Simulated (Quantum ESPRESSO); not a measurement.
# KCoF3: which magnetic order is lowest, part 3 of 3

Does KCoF3 prefer parallel or opposed moments, or none?

Quantum ESPRESSO 7.5; PBE with U = 3.5 eV on Co d (ortho-atomic projectors); plane waves with GBRV 1.5 PBE potentials, no spin-orbit coupling.

So far, absolute magnetization (μB): step 2 (start 1: ferro +) 3.03.

## 5. Start 4: antiferro q=(0,1/2,1/2) +−

This order needs a doubled cell of 10 atoms.

Input file pw.in:

```
&CONTROL
  calculation = 'scf'
  prefix = 'pwscf'
  outdir = './tmp'
  pseudo_dir = './pseudo'
  disk_io = 'nowf'
/
&SYSTEM
  ibrav = 0
  celldm(1) = 8
  nat = 10
  ntyp = 4
  ecutwfc = 40
  ecutrho = 280
  nbnd = 61
  occupations = 'smearing'
  smearing = 'fd'
  degauss = 0.00367493
  nspin = 2
  starting_magnetization(1) = 0
  starting_magnetization(2) = 0.1765
  starting_magnetization(3) = -0.1765
  starting_magnetization(4) = 0
/
&ELECTRONS
  conv_thr = 2d-08
  electron_maxstep = 150
  mixing_beta = 0.3
/
ATOMIC_SPECIES
K      39.0983 k_pbe_v1.4.uspp.F.UPF
Co1    58.9332 co_pbe_v1.2.uspp.F.UPF
Co2    58.9332 co_pbe_v1.2.uspp.F.UPF
F      18.9984 f_pbe_v1.4.uspp.F.UPF
CELL_PARAMETERS alat
   0.9616343816689    0.0000000000000    0.0000000000000
   0.0000000000000    1.9232687633379    0.0000000000000
   0.0000000000000    0.9616343816689    0.9616343816689
ATOMIC_POSITIONS crystal
K       0.0000000000    0.0000000000    0.0000000000
K       0.0000000000    0.5000000000    0.0000000000
Co1     0.5000000000    0.0000000000    0.5000000000
Co2     0.5000000000    0.5000000000    0.5000000000
F       0.0000000000    0.0000000000    0.5000000000
F       0.0000000000    0.5000000000    0.5000000000
F       0.5000000000    0.7500000000    0.5000000000
F       0.5000000000    0.2500000000    0.5000000000
F       0.5000000000    0.2500000000    0.0000000000
F       0.5000000000    0.7500000000    0.0000000000
K_POINTS automatic
6 3 6 0 0 0
HUBBARD {ortho-atomic}
U Co1-3d 3.5000
U Co2-3d 3.5000
```

Launch:

```sh
$ OMP_NUM_THREADS=1 mpirun -n 4 pw.x -nk 4 -in pw.in > pw.out
```

The program printed:

```text
     [... lines left out ...]
Program PWSCF v.7.5 starts
     [... lines left out ...]
     number of atoms/cell      =           10
     [... lines left out ...]
     number of electrons       =        94.00
     number of Kohn-Sham states=           61
     kinetic-energy cutoff     =      40.0000  Ry
     charge density cutoff     =     280.0000  Ry
     scf convergence threshold =      2.0E-08
     [... lines left out ...]
     16 Sym. Ops., with inversion, found ( 8 have fractional translation)
     [... lines left out ...]
     number of k points=    24  Fermi-Dirac smearing, width (Ry)=  0.0037
     [... lines left out ...]
     iteration # 11     ecut=    40.00 Ry     beta= 0.30
     [... lines left out ...]
     Magnetic moment per site  (integrated on atomic sphere of radius R)
     atom   1 (R=0.280)  charge=  7.6605  magn= -0.0000
     atom   2 (R=0.280)  charge=  7.6605  magn=  0.0000
     atom   3 (R=0.198)  charge= 14.3681  magn=  2.6120
     atom   4 (R=0.198)  charge= 14.3681  magn= -2.6120
     atom   5 (R=0.198)  charge=  6.5899  magn=  0.0384
     atom   6 (R=0.198)  charge=  6.5899  magn= -0.0384
     atom   7 (R=0.198)  charge=  6.5872  magn=  0.0000
     atom   8 (R=0.198)  charge=  6.5872  magn=  0.0000
     atom   9 (R=0.198)  charge=  6.5872  magn=  0.0000
     atom  10 (R=0.198)  charge=  6.5872  magn=  0.0000
     [... lines left out ...]
     Tr[ns(  3)] (up, down, total) =   4.98434  2.22814  7.21248
     [... lines left out ...]
     Tr[ns(  4)] (up, down, total) =   2.22813  4.98434  7.21248
     [... lines left out ...]
     the Fermi energy is     7.3005 ev
!    total energy              =   -1003.22166791 Ry
     estimated scf accuracy    <       0.00000002 Ry
     smearing contrib. (-TS)   =      -0.00000000 Ry
     [... lines left out ...]
     total magnetization       =    -0.00 Bohr mag/cell
     absolute magnetization    =     5.76 Bohr mag/cell
     convergence has been achieved in  11 iterations
```

It took 63 s on 4 MPI ranks of Intel Xeon Platinum 8488C (Sapphire Rapids), shared host; peak memory 0.89 GiB; 4.2 min of CPU time.

This step gave:

```
smearing term TS       : 2.71e-12 eV
magnetization          : 0 μB
absolute magnetization : 5.764 μB
final state            : antiferromagnetic
largest moment         : 2.612 μB
```

## 6. Run 5, typed as no spin polarisation

Input file pw.in:

```
&CONTROL
  calculation = 'scf'
  prefix = 'pwscf'
  outdir = './tmp'
  pseudo_dir = './pseudo'
  disk_io = 'nowf'
/
&SYSTEM
  ibrav = 0
  celldm(1) = 8
  nat = 5
  ntyp = 3
  ecutwfc = 40
  ecutrho = 280
  nbnd = 33
  occupations = 'smearing'
  smearing = 'fd'
  degauss = 0.00367493
/
&ELECTRONS
  conv_thr = 1d-08
  electron_maxstep = 150
  mixing_beta = 0.3
/
ATOMIC_SPECIES
K      39.0983 k_pbe_v1.4.uspp.F.UPF
Co     58.9332 co_pbe_v1.2.uspp.F.UPF
F      18.9984 f_pbe_v1.4.uspp.F.UPF
CELL_PARAMETERS alat
   0.9616343816689    0.0000000000000    0.0000000000000
   0.0000000000000    0.9616343816689    0.0000000000000
   0.0000000000000    0.0000000000000    0.9616343816689
ATOMIC_POSITIONS crystal
K       0.0000000000    0.0000000000    0.0000000000
Co      0.5000000000    0.5000000000    0.5000000000
F       0.0000000000    0.5000000000    0.5000000000
F       0.5000000000    0.0000000000    0.5000000000
F       0.5000000000    0.5000000000    0.0000000000
K_POINTS automatic
6 6 6 0 0 0
HUBBARD {ortho-atomic}
U Co-3d 3.5000
```

The program printed:

```text
     [... lines left out ...]
Program PWSCF v.7.5 starts
     [... lines left out ...]
     number of atoms/cell      =            5
     [... lines left out ...]
     number of electrons       =        47.00
     number of Kohn-Sham states=           33
     kinetic-energy cutoff     =      40.0000  Ry
     charge density cutoff     =     280.0000  Ry
     scf convergence threshold =      1.0E-08
     [... lines left out ...]
     48 Sym. Ops., with inversion, found
     [... lines left out ...]
     number of k points=    20  Fermi-Dirac smearing, width (Ry)=  0.0037
     [... lines left out ...]
     iteration # 12     ecut=    40.00 Ry     beta= 0.30
     [... lines left out ...]
     Tr[ns(  2)] =   7.44333
     [... lines left out ...]
     the Fermi energy is     7.2203 ev
!    total energy              =    -501.47109230 Ry
     estimated scf accuracy    <          2.0E-10 Ry
     smearing contrib. (-TS)   =      -0.00179474 Ry
     [... lines left out ...]
     convergence has been achieved in  12 iterations
```

It took 8.5 s on 4 MPI ranks; peak memory 0.42 GiB; 29 s of CPU time.

Read from the output:

| Quantity | Value |
| --- | --- |
| smearing term TS | 0.02442 eV |
| final state | non-magnetic (no spin polarisation) |

## 7. Energies of the orders

An order is kept where moments of 0.15 μB or more survive with the typed signs; meshes match where a doubled cell samples the same k points as the first cell.

Orders:

```csv
start,final state,typed order kept,energy over the lowest (meV a seeded atom),largest site moment (μB),net moment (μB a cell of the first run),mesh matched,CPU time (s)
ferro +,ferromagnetic,yes,915.2,2.613,3,yes,44.86
"antiferro q=(0,0,1/2) +-",antiferromagnetic,yes,921,2.599,0,yes,358.2
"antiferro q=(1/2,1/2,1/2) +-",antiferromagnetic,yes,980.7,2.572,0,yes,233.6
"antiferro q=(0,1/2,1/2) +-",antiferromagnetic,yes,0,2.612,0,yes,249.6
no spin polarisation,non-magnetic,-,1901,0,0,yes,29.31
```

## 8. Fillings of the first corrected shells

| start | type | spin | occupation numbers |
| --- | --- | --- | --- |
| ferro + | Co | up | 0.997 0.997 0.999 0.999 0.999 |
| ferro + | Co | down | 0.089 0.089 0.696 0.696 0.696 |
| antiferro q=(0,0,1/2) +- | Co1 | up | 0.994 0.996 0.998 0.998 0.999 |
| antiferro q=(0,0,1/2) +- | Co1 | down | 0.088 0.098 0.694 0.694 0.697 |
| antiferro q=(0,0,1/2) +- | Co2 | up | 0.088 0.098 0.694 0.694 0.697 |
| antiferro q=(0,0,1/2) +- | Co2 | down | 0.994 0.996 0.998 0.998 0.999 |
| antiferro q=(1/2,1/2,1/2) +- | Co1 | up | 0.994 0.994 0.998 0.998 0.998 |
| antiferro q=(1/2,1/2,1/2) +- | Co1 | down | 0.102 0.102 0.691 0.691 0.691 |
| antiferro q=(1/2,1/2,1/2) +- | Co2 | up | 0.102 0.102 0.691 0.691 0.691 |
| antiferro q=(1/2,1/2,1/2) +- | Co2 | down | 0.994 0.994 0.998 0.998 0.998 |
| antiferro q=(0,1/2,1/2) +- | Co1 | up | 0.994 0.994 0.999 0.999 0.999 |
| antiferro q=(0,1/2,1/2) +- | Co1 | down | 0.035 0.088 0.115 0.995 0.995 |
| antiferro q=(0,1/2,1/2) +- | Co2 | up | 0.035 0.088 0.115 0.995 0.995 |
| antiferro q=(0,1/2,1/2) +- | Co2 | down | 0.994 0.994 0.999 0.999 0.999 |

## 9. Results

* moments, largest by run: 2.61, 2.60, 2.57, 2.61, 0 μB
* spread of the energies of the runs with moments: 981 meV a seeded atom

What this shows: Under a U these runs seem to end in unlike orbital states: the fillings of their corrected shells differ, or their energies lie too far apart for exchange alone. The differences are then no exchange energies, and the ranking says little of the magnetic order. Seeding all runs from one set of occupation matrices is the usual remedy.

[Logs and program files are shortened in this print: banners, set-up blocks, solver, clock and traceback lines can be left out without a mark of their own.]

[Logs are printed without paths, hosts, clocks, repeated set-up lines and the standing remarks that a program may print on its own settings, such as how far it seeks lower states.]

[Hosts, paths, dates, database ids (printed as entryN), source tags and the programs' standing remarks are cut or masked in the printed files.]

[Where a cell is said to come from a database of computed structures, the database is the Materials Project.]
